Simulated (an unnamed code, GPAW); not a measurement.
# Optical response of a layer of MnSe2 (model structure)

Aim: how much light one layer of MnSe2 (model structure) absorbs, and at which energies. The cell was made here by substitution or stacking, whether or not such a phase is known. The cell is first relaxed with the unnamed code.

Calculated with GPAW 26.7.0; DFT, LDA, plane-wave PAW (GPAW data sets), scalar-relativistic, RPA, optical limit.

### Step 1. Set-up

The cell holds 3 atoms: 2 Se and 1 Mn. Its edges and angles: a = 3.622 Å, b = 3.622 Å, c = 29.433 Å, α = 90.0°, β = 90.0°, γ = 60.0°. All S replaced by Se in a single layer of MnS2. Vacuum lies along c. The height across the vacuum is the one that the program set for its solve, not the one typed.

Coordinates:

```cif
data_structure
_symmetry_space_group_name_H-M 'P 1'
_symmetry_Int_Tables_number 1
_cell_length_a 3.6223
_cell_length_b 3.6223
_cell_length_c 29.4327
_cell_angle_alpha 90.000
_cell_angle_beta 90.000
_cell_angle_gamma 60.000
_cell_volume 334.44
loop_
_atom_site_label
_atom_site_type_symbol
_atom_site_fract_x
_atom_site_fract_y
_atom_site_fract_z
_atom_site_occupancy
Se1 Se 0.00000 0.00000 0.36406 1
Se2 Se 0.66667 0.66667 0.26837 1
Mn3 Mn 0.33333 0.33333 0.31621 1
```

### Step 2. Relaxation

The structure was built or cut out here, so it is relaxed before any spectrum is computed.

This step: DFT, LDA, plane-wave PAW, default files, scalar-relativistic, relaxation (unnamed code).

input.yaml reads:

```yaml
crystal:
  lattice:
    - [3.6222678457, -2.9e-09, 0.0]
    - [1.8111339254, 3.1369759723, 0.0]
    - [0.0, 0.0, 18.61412791]
  atoms:
    - { symbol: Se, position: [0.0, 0.0, 0.57565133] }
    - { symbol: Se, position: [0.6666666667, 0.6666666667, 0.42434867] }
    - { symbol: Mn, position: [0.3333333333, 0.3333333333, 0.5], spin: 4.0 }
  periodic: [true, true, false]
magnetization:
  spin_polarized: true
kpoints:
  mp_grid: { grid: [7, 7, 1] }
scf:
  occupations: { method: fermi_dirac, width: 0.05 }
hamiltonian:
  xc: lda
output:
  forces: true
  stress: true
relax:
  f_tol: 0.02
  max_steps: 50
  cell: {}
```

The run is started by

```bash
> dft run input.yaml --threads 1 --pin off --max-ram 4096MiB --backend cpu --events-out ev --progress --plain --runs-dir out
```

Numbers of over 12 decimals in the logs are rounded to 6 here.

Log:

```text
Warning: crystal.periodic: the lattice vector that does not repeat stood 0.000° off the slab's normal, 18.614 Å along it as the deck builds it. The run solves the slab on a vector along the normal, 29.433 Å long, with every atom where it was (on the deck's vector they left 15.80 Å outside them, and the widest stretch free of ions among them is 1.41 Å). A fractional position that the run reports is one of the run's ce [...]
crystal.periodic: the lattice vector that does not repeat stood 0.000° off the slab's normal, 18.614 Å along it as the deck builds it. The run solves the slab on a vector along the normal, 29.433 Å long, with every atom where it was (on the deck's vector they left 15.80 Å outside them, and the widest stretch free of ions among them is 1.41 Å). A fractional position that the run reports is one of the run's cell, which [...]
Engine: dft, aarch64-unknown-linux-gnu
Pseudopotentials: kind: paw
Pseudopotential: Se, paw, valence charge 16, recommended cutoff 420 eV (normal), Se.paw
Pseudopotential: Mn, paw, valence charge 15, recommended cutoff 420 eV (normal), Mn.paw
Functional definition: SPW92
  exchange = slater_x
  correlation = pw_c
Crystal: 3 atoms, lattice volume = 334.443 Å³
Basis set: ecut = 420 eV, 6435 PW (Γ)
Bands: 31, of which v1, the nominal top of the filled ones, is band 24 counted from 1 (23 counted from 0)
Symmetry: 12 space group operations
Space group: P-3m1 (ITA 164), of the structure as read, at distance tolerance 6.9e-5 Å
Magnetic group: BNS 164.85 (UNI 1315), of the structure as read, at distance tolerance 6.9e-5 Å
k-points: 8 of 49
Non-local potential: Se, projectors of the file, l = 0: 2, l = 1: 2, l = 2: 3, l = 3: 1
Non-local potential: Mn, projectors of the file, l = 0: 3, l = 1: 2, l = 2: 3, l = 3: 1
PAW form: soft (Blöchl's): semilocal exchange-correlation on the pseudo side does not see the compensation charge
PAW frozen core: Se, regenerated for the run's functional, and the local potential with it (the file was generated under x = pbe(κ = 0.804, μ = 0.219515), c = pbe(β = 0.066725))
PAW frozen core: Mn, regenerated for the run's functional, and the local potential with it (the file was generated under x = pbe(κ = 0.804, μ = 0.219515), c = pbe(β = 0.066725))
PAW one-centre angular grid: Se, 590 points (default); XC on 64 Gauss nodes
PAW one-centre angular grid: Mn, 590 points (default); XC on 64 Gauss nodes
Initial density: superposition of atomic densities (neutral atoms: chi_scale 0, normalization atom)
Starting moments: Σ|m| = 4 μB on 1 of 3 sites
Initial wavefunctions: pseudopotential atomic-orbital guess
Functional: x = slater, c = lda
iter 1 solved again at ethr=2.03e-3 eV; its pass at ethr=3.10e-3 eV (dr2=9.53e-1 eV) is discarded
SCF iter   1: F=—  HF=-14608.460435 eV  |F-HF|=—  |Δ(HF+E_count)|=         —  Δρ=1.59e-2 (↑1.59e-2 ↓9.09e-3)  dr2=9.58e-1  dr2_m=2.83e-1  M=3.007 μB ∫|m|=3.975 μB  β_m=0.30  ethr=2.03e-3  ⟨swp⟩=2.0  Hψ=4030  notcnv=0
Mixer restart at iter 1: flushing history
preconditioner: auto → Resta (q_TF=auto, 1.967 Å⁻¹)  ε∞=1.9  [insulator: Δε(μ)=0.312 eV  Ē_g=9.385 eV  σ=0.050 eV  W_gap=0.90  n_scr=18 (ndim 8)  ℏωp=8.9 eV  f_vac=0.774  D(μ)=0.14/eV (n_scr^D=2)  ε∞_Penn≈1.9  vacuum switching on, ρ_ref=6.4e-3 e/Å³]
spin=Collinear: Resta preconditioning applied to the charge; magnetization (m = ρ↑ − ρ↓) channel mixes plain (no charge-response kernel on spin).
SCF iter   2: F=—  HF=-14608.072942 eV  |F-HF|=—  |Δ(HF+E_count)|=   3.87e-1  Δρ=7.83e-3 (↑5.77e-3 ↓7.83e-3)  dr2=3.14e-1  dr2_m=9.61e-2  M=3.026 μB ∫|m|=3.970 μB  β_m=0.35  ethr=2.03e-3  ⟨swp⟩=3.1  Hψ=883  notcnv=0  defer=1
SCF iter   3: F=—  HF=-14608.242940 eV  |F-HF|=—  |Δ(HF+E_count)|=   1.70e-1  Δρ=5.57e-3 (↑5.57e-3 ↓5.12e-3)  dr2=6.70e-2  dr2_m=7.16e-2  M=3.011 μB ∫|m|=3.890 μB  β_m=0.55  ethr=6.68e-4  ⟨swp⟩=3.9  Hψ=997  notcnv=0  defer=13
SCF iter   4: F=—  HF=-14608.424059 eV  |F-HF|=—  |Δ(HF+E_count)|=         —  Δρ=5.82e-3 (↑3.48e-3 ↓5.82e-3)  dr2=3.52e-2  dr2_m=6.52e-2  M=2.924 μB ∫|m|=3.542 μB  β_m=0.55  ethr=1.43e-4  ⟨swp⟩=4.1  Hψ=1083  notcnv=0  defer=14
SCF iter   5: F=—  HF=-14608.433201 eV  |F-HF|=—  |Δ(HF+E_count)|=   9.14e-3  Δρ=2.46e-3 (↑2.46e-3 ↓2.08e-3)  dr2=1.54e-3  dr2_m=1.52e-2  M=2.920 μB ∫|m|=3.493 μB  β_m=0.76  ethr=7.49e-5  ⟨swp⟩=3.1  Hψ=900  notcnv=0  defer=16
SCF iter   6: F=—  HF=-14608.434106 eV  |F-HF|=—  |Δ(HF+E_count)|=   9.05e-4  Δρ=8.89e-4 (↑8.89e-4 ↓5.99e-4)  dr2=7.31e-4  dr2_m=1.61e-3  M=2.914 μB ∫|m|=3.459 μB  β_m=0.77  ethr=3.28e-6  ⟨swp⟩=3.5  Hψ=1115  notcnv=0  defer=16
SCF iter   7: F=—  HF=-14608.433866 eV  |F-HF|=—  |Δ(HF+E_count)|=   2.40e-4  Δρ=2.90e-4 (↑2.90e-4 ↓9.21e-5)  dr2=1.12e-4  dr2_m=1.08e-4  M=2.913 μB ∫|m|=3.451 μB  β_m=0.78  ethr=1.56e-6  ⟨swp⟩=2.8  Hψ=807  notcnv=0  defer=16
SCF iter   8: F=—  HF=-14608.433822 eV  |F-HF|=—  |Δ(HF+E_count)|=   4.41e-5  Δρ=2.93e-5 (↑2.93e-5 ↓1.91e-5)  dr2=9.96e-6  dr2_m=2.82e-7  M=2.912 μB ∫|m|=3.449 μB  β_m=0.81  ethr=2.39e-7  ⟨swp⟩=2.6  Hψ=902  notcnv=0  defer=16
SCF iter   9: F=—  HF=-14608.433823 eV  |F-HF|=—  |Δ(HF+E_count)|=   1.05e-6  Δρ=5.18e-6 (↑4.87e-6 ↓5.18e-6)  dr2=3.17e-7  dr2_m=1.39e-8  M=2.912 μB ∫|m|=3.449 μB  β_m=0.90  ethr=2.12e-8  ⟨swp⟩=2.6  Hψ=729  notcnv=0  defer=16
SCF iter  10: F=—  HF=-14608.433823 eV  |F-HF|=—  |Δ(HF+E_count)|=   4.77e-8  Δρ=2.62e-6 (↑4.30e-7 ↓2.62e-6)  dr2=2.10e-8  dr2_m=5.33e-9  M=2.912 μB ∫|m|=3.450 μB  β_m=0.82  ethr=6.75e-10  ⟨swp⟩=3.0  Hψ=1031  notcnv=0  defer=16
iter 11 did not close the SCF: its close was put off for the exchange–correlation potential of the local minority spin (scf_convergence_deferred on its scf_iter line)
SCF iter  11: F=-14608.433823 eV  HF=-14608.433823 eV  |F-HF|=5.46e-12  |Δ(HF+E_count)|=   4.07e-9  Δρ=9.75e-7 (↑9.75e-7 ↓8.29e-7)  dr2=4.75e-10  dr2_m=2.40e-9  M=2.912 μB ∫|m|=3.450 μB  β_m=0.75  ethr=4.47e-11  ⟨swp⟩=3.2  Hψ=2019  notcnv=0
SCF iter  12: F=-14608.433823 eV  HF=-14608.433823 eV  |F-HF|=1.82e-11  |Δ(HF+E_count)|=   3.35e-9  Δρ=8.92e-8 (↑8.92e-8 ↓5.08e-8)  dr2=5.49e-11  dr2_m=7.00e-12  M=2.912 μB ∫|m|=3.450 μB  ethr=1.01e-12  ⟨swp⟩=1.1  Hψ=1540  notcnv=0
SCF 1 converged in 12 iterations: F = -14608.433823 eV  dr2 = 5.49e-11
  greatest PAW one-centre occupation: 1.002 electrons in one spin orbital (limit 2), on the Mn atom at site 2 (counted from 0), in its partial waves of l = 1
[...]
SCF iter   6: F=—  HF=-14608.836959 eV  |F-HF|=—  |Δ(HF+E_count)|=   4.89e-6  Δρ=1.54e-5 (↑1.48e-5 ↓1.54e-5)  dr2=2.25e-6  dr2_m=2.69e-7  M=2.579 μB ∫|m|=2.751 μB  β_m=0.85  ethr=7.61e-8  ⟨swp⟩=3.9  Hψ=1100  notcnv=0  defer=7
SCF iter   7: F=—  HF=-14608.836960 eV  |F-HF|=—  |Δ(HF+E_count)|=   1.38e-6  Δρ=7.99e-6 (↑7.99e-6 ↓1.85e-6)  dr2=1.30e-7  dr2_m=3.97e-8  M=2.579 μB ∫|m|=2.751 μB  β_m=0.86  ethr=4.79e-9  ⟨swp⟩=3.4  Hψ=926  notcnv=0  defer=7
SCF iter   8: F=-14608.836960 eV  HF=-14608.836960 eV  |F-HF|=1.70e-8  |Δ(HF+E_count)|=   2.93e-8  Δρ=1.72e-6 (↑5.72e-7 ↓1.72e-6)  dr2=1.90e-8  dr2_m=1.38e-9  M=2.579 μB ∫|m|=2.751 μB  ethr=2.77e-10  ⟨swp⟩=4.3  Hψ=2344  notcnv=0
SCF 3 converged in 8 iterations: F = -14608.836960 eV  dr2 = 1.90e-8
relax step   3: F+E_penalty+E_count = -14608.83696035 eV  Δ(F+E_penalty+E_count) = -1.164e-1 eV  max|allowed force component| = 4.472e-1 eV/Å  Δτ_max = 0.0714 Å  P = +0.779 N/m  Ω = 281.445 Å³  energy of the carried Pulay correction = +2.289e-3 eV  fix = [c, alpha, beta]  reactions: c +0.000 N/m  (8 SCF iters, dr2 threshold 3.00e-7 eV, accepted)
[...]
relax step   4: F+E_penalty+E_count = -14608.85481364 eV  Δ(F+E_penalty+E_count) = -1.785e-2 eV  max|allowed force component| = 5.799e-2 eV/Å  Δτ_max = 0.0540 Å  P = -0.079 N/m  Ω = 277.106 Å³  energy of the carried Pulay correction = +2.495e-3 eV  fix = [c, alpha, beta]  reactions: c -0.000 N/m  (7 SCF iters, dr2 threshold 3.00e-7 eV, accepted)
[...]
relax step   5: F+E_penalty+E_count = -14608.85511699 eV  Δ(F+E_penalty+E_count) = -3.033e-4 eV  max|allowed force component| = 2.719e-3 eV/Å  Δτ_max = 0.0071 Å  P = +0.000 N/m  Ω = 277.809 Å³  energy of the carried Pulay correction = +2.461e-3 eV  fix = [c, alpha, beta]  reactions: c +0.000 N/m  (5 SCF iters, dr2 threshold 2.10e-7 eV, accepted)
Initial wavefunctions: pseudopotential atomic-orbital guess (no wavefunctions were taken with the density)
iter 1 solved again at ethr=2.43e-7 eV; its pass at ethr=3.10e-3 eV (dr2=1.14e-4 eV) is discarded
SCF iter   1: F=—  HF=-14608.853352 eV  |F-HF|=—  |Δ(HF+E_count)|=         —  Δρ=5.72e-5 (↑3.69e-5 ↓5.72e-5)  dr2=1.04e-5  dr2_m=1.49e-6  M=2.549 μB ∫|m|=2.739 μB  β_m=0.65  ethr=2.43e-7  ⟨swp⟩=6.3  Hψ=5245  notcnv=0
preconditioner: auto → LDOS  [metal: Δε(μ)=0.062 eV  Ē_g=9.430 eV  σ=0.050 eV  W_gap=0.29  n_scr=14 (ndim 8)  ℏωp=9.7 eV  f_vac=0.774  D(μ)=1.37/eV (n_scr^D=8)]
spin=Collinear: LDOS preconditioning applied to the charge; magnetization (m = ρ↑ − ρ↓) channel mixes plain (no charge-response kernel on spin).
SCF iter   2: F=—  HF=-14608.853256 eV  |F-HF|=—  |Δ(HF+E_count)|=   9.56e-5  Δρ=2.00e-5 (↑1.67e-5 ↓2.00e-5)  dr2=2.29e-6  dr2_m=1.18e-7  M=2.549 μB ∫|m|=2.739 μB  β_m=0.53  ethr=2.20e-8  ⟨swp⟩=2.0  Hψ=855  notcnv=0
SCF iter   3: F=—  HF=-14608.853256 eV  |F-HF|=—  |Δ(HF+E_count)|=   1.74e-8  Δρ=7.06e-6 (↑7.06e-6 ↓5.30e-6)  dr2=1.56e-7  dr2_m=2.49e-8  M=2.549 μB ∫|m|=2.740 μB  β_m=0.58  ethr=4.87e-9  ⟨swp⟩=2.9  Hψ=962  notcnv=0
SCF iter   4: F=—  HF=-14608.853257 eV  |F-HF|=—  |Δ(HF+E_count)|=   4.93e-7  Δρ=3.26e-6 (↑3.26e-6 ↓1.44e-6)  dr2=1.51e-8  dr2_m=1.10e-8  M=2.549 μB ∫|m|=2.740 μB  β_m=0.76  ethr=3.31e-10  ⟨swp⟩=2.1  Hψ=714  notcnv=0
SCF iter   5: F=—  HF=-14608.853257 eV  |F-HF|=—  |Δ(HF+E_count)|=   1.56e-7  Δρ=1.31e-6 (↑1.31e-6 ↓6.63e-7)  dr2=9.21e-9  dr2_m=2.96e-10  M=2.549 μB ∫|m|=2.740 μB  β_m=0.64  ethr=3.22e-11  ⟨swp⟩=3.0  Hψ=949  notcnv=0
SCF iter   6: F=—  HF=-14608.853257 eV  |F-HF|=—  |Δ(HF+E_count)|=   1.46e-9  Δρ=1.03e-7 (↑1.03e-7 ↓1.01e-7)  dr2=1.56e-10  dr2_m=2.62e-12  M=2.549 μB ∫|m|=2.740 μB  β_m=0.61  ethr=1.96e-11  ⟨swp⟩=2.9  Hψ=790  notcnv=0
SCF iter   7: F=—  HF=-14608.853257 eV  |F-HF|=—  |Δ(HF+E_count)|=  1.07e-10  Δρ=9.98e-8 (↑9.98e-8 ↓3.03e-8)  dr2=1.55e-11  dr2_m=9.77e-12  M=2.549 μB ∫|m|=2.740 μB  β_m=0.48  ethr=1.00e-12  ⟨swp⟩=2.4  Hψ=716  notcnv=0
SCF iter   8: F=—  HF=-14608.853257 eV  |F-HF|=—  |Δ(HF+E_count)|=  4.37e-11  Δρ=4.22e-8 (↑4.22e-8 ↓2.24e-8)  dr2=3.20e-12  dr2_m=2.40e-12  M=2.549 μB ∫|m|=2.740 μB  β_m=0.45  ethr=1.00e-12  ⟨swp⟩=1.9  Hψ=563  notcnv=0
SCF iter   9: F=-14608.853257 eV  HF=-14608.853257 eV  |F-HF|=0.00e0  |Δ(HF+E_count)|=  3.64e-11  Δρ=4.18e-8 (↑2.01e-8 ↓4.18e-8)  dr2=1.76e-11  dr2_m=4.24e-13  M=2.549 μB ∫|m|=2.740 μB  ethr=1.00e-12  ⟨swp⟩=6.6  Hψ=2645  notcnv=0
SCF 6 converged in 9 iterations: F = -14608.853257 eV  dr2 = 1.76e-11
relax step   6: F+E_penalty+E_count = -14608.85325708 eV  Δ(F+E_penalty+E_count) = +1.860e-3 eV  max|allowed force component| = 2.896e-3 eV/Å  Δτ_max = 0.0000 Å  P = -0.009 N/m  Ω = 277.809 Å³  fix = [c, alpha, beta]  reactions: c -0.000 N/m  stress off target by 8.65e-3 N/m on what of the cell is left free  SCF on the basis re-selected at this cell (its energy is not comparable with the rows above)  (9 SCF iters)
basis re-selected at this cell: Δ(F+E_penalty+E_count) = +1.860e-3 eV, ΔP = -0.009 N/m vs the last step (what re-selecting the basis moved, of the pressure what is left beyond the Pulay correction that the steps carried, after the strain that the cell walked since its last selection, with what the two solves' SCF thresholds leave and, on support functions, any second-order correction that the steps lacked; it is no measure of the basis error at this ecutwfc). The dense FFT grid was sized anew with the basis: this SCF ran on 24×24×200 points, the steps before it on 25×25×200, so part of this shift can come from that change (see relax.cell in the input reference). [rest of the remark cut]
SCF converged after 9 iterations
Magnetization: 2.5492 μB (24.7746 up, 22.2254 down)
Absolute magnetization: 2.7366 μB (∫|ρ↑−ρ↓|, with the PAW one-centre terms)
Spin contamination: 0.1016 ħ² per cell (⟨S²⟩ above its minimum at these occupations)
Per-site moments (μB) at R_I (Å): [(-0.028097, 0.989418), (-0.028097, 0.989418), (2.433625, 0.989418)]
Free energy (F): -14608.853257 eV
Harris-Foulkes:  -14608.853257 eV  (|F-HF|=0.00e0)
Internal energy: -14608.842071 eV  (E = F + TS)
E sigma→0 (E₀):  -14608.847664 eV
Entropy (-TS):   -0.011186 eV (-3.729 meV/atom)
Fermi energy:    -5.372118 eV
--- Per-component energies (eV) ---
  E_band       = -1750.412914
  E_kinetic    = 545.963781
  E_local      = -130962.801295  (includes V_loc(G=0)·N_el)
  E_nonlocal   = -930.921463
  E_hartree    = 64906.835918
  E_xc         = -321.384158
  E_vxc        = -343.949086  (∫ρ·V_xc dr)
  E_paw        = -4896.844243  (= ΣΔE_a)
  E_vpaw       = 127.625007  (= ΣTr[D̂ρ^β])
  E_aug_tail   = -0.001170  (compensation charges beyond the density's cutoff)
  E_ewald      = 57045.491881
  E_core_change = 4.818678  (= ΣΔE_core)
  E_smearing   = -0.011186  (= −TS)
  E_closure    = -0.000000  (closes the sum)
  Σ components = -14608.853257   (vs F -14608.853257, Δ=0.00e0)
--- Forces (eV/Å), atoms counted from 1 ---
  atom   1  Se     0.00000000     0.00000000     0.00289561
  atom   2  Se    -0.00000000    -0.00000000    -0.00289561
  atom   3  Mn     0.00000000     0.00000000     0.00000000
  max |Σ_I F_I| component: 1.16e-18 eV/Å
--- 2D stress c σ (N/m, compression-positive) ---
       -0.008647      -0.000000      -0.000000
       -0.000000      -0.008647      -0.000000
       -0.000000      -0.000000      -0.000000
  P = ½ c Tr σ = -0.0086 N/m
--- Relaxed structure (5 steps of the walk, 5 accepted, 1 SCFs on fresh bases) ---
  F+E_penalty+E_count = -14608.85325708 eV   max|allowed force component| = 2.896e-3 eV/Å   (the final SCF, on the basis selected at the relaxed cell)
  cell:  # Å, volume = 277.8092 Å³
    - [3.301358, -2.6633513631379917e-9, 0]
    - [1.650679, 2.859060, 0]
    - [0, 0, 29.432734]
  atoms:
    - { symbol: Se, position: [2.8265560542457094e-19, 2.82655604634647e-19, 0.365687] }
    - { symbol: Se, position: [0.666667, 0.666667, 0.266743] }
    - { symbol: Mn, position: [0.333333, 0.333333, 0.316215] }
```

The job ended after 49 s (1 thread of Arm Neoverse V2, shared host; peak memory 0.58 GiB).

With the open boundary the program solves in a cell lengthened to 29.4 Å along the normal; volumes below are of that cell.

Relaxation path:

| step | energy less that of the first step (eV) | largest force component (eV/Å) | volume (Å³) |
| --- | --- | --- | --- |
| 1 | 0.0000 | 0.9413 | 334.44 |
| 2 | -0.2867 | 0.3059 | 310.71 |
| 3 | -0.4031 | 0.4472 | 281.45 |
| 4 | -0.4210 | 0.0580 | 277.11 |
| 5 | -0.4213 | 0.0027 | 277.81 |
| 6* | -0.4194 | 0.0029 | 277.81 |

Relaxation steps marked * repeat the geometry before them on a plane-wave basis chosen anew for their cell, so energy and pressure can jump there.

Forces are held to the 12 operations that the run works with; a distortion that breaks them can't arise in this run.

| cell as run | before | after | change |
| --- | --- | --- | --- |
| a (Å) | 3.622 | 3.301 | -8.9 % |
| b (Å) | 3.622 | 3.301 | -8.9 % |

The atoms that moved most (Å, along periodic axes as changes of fractional coordinates times the final cell, across vacuum about the mean position):

| atom | dx | dy | dz | length |
| --- | --- | --- | --- | --- |
| Se1 | 0.000 | 0.000 | 0.048 | 0.048 |
| Se2 | 0.000 | 0.000 | -0.048 | 0.048 |

Final coordinates:

```xyz
3
Lattice="3.3014 0.0000 0.0000 1.6507 2.8591 0.0000 0.0000 0.0000 29.4327" Properties=species:S:1:pos:R:3
Se    0.0000    0.0000   10.7632
Se    3.3014    1.9060    7.8510
Mn    1.6507    0.9530    9.3071
```

The relaxation ends with a largest force component of 0.0029 eV/Å.

(Part 1 of 2 ends here.)

[Machine, clock and banner lines and Python warnings are left out of the logs.]

[Logs are printed without paths, hosts, clocks, repeated set-up lines and the standing remarks that a program may print on its own settings, such as how far it seeks lower states.]

[Hosts, paths, dates, database ids (printed as entryN), source tags and the programs' standing remarks are cut or masked in the printed files.]
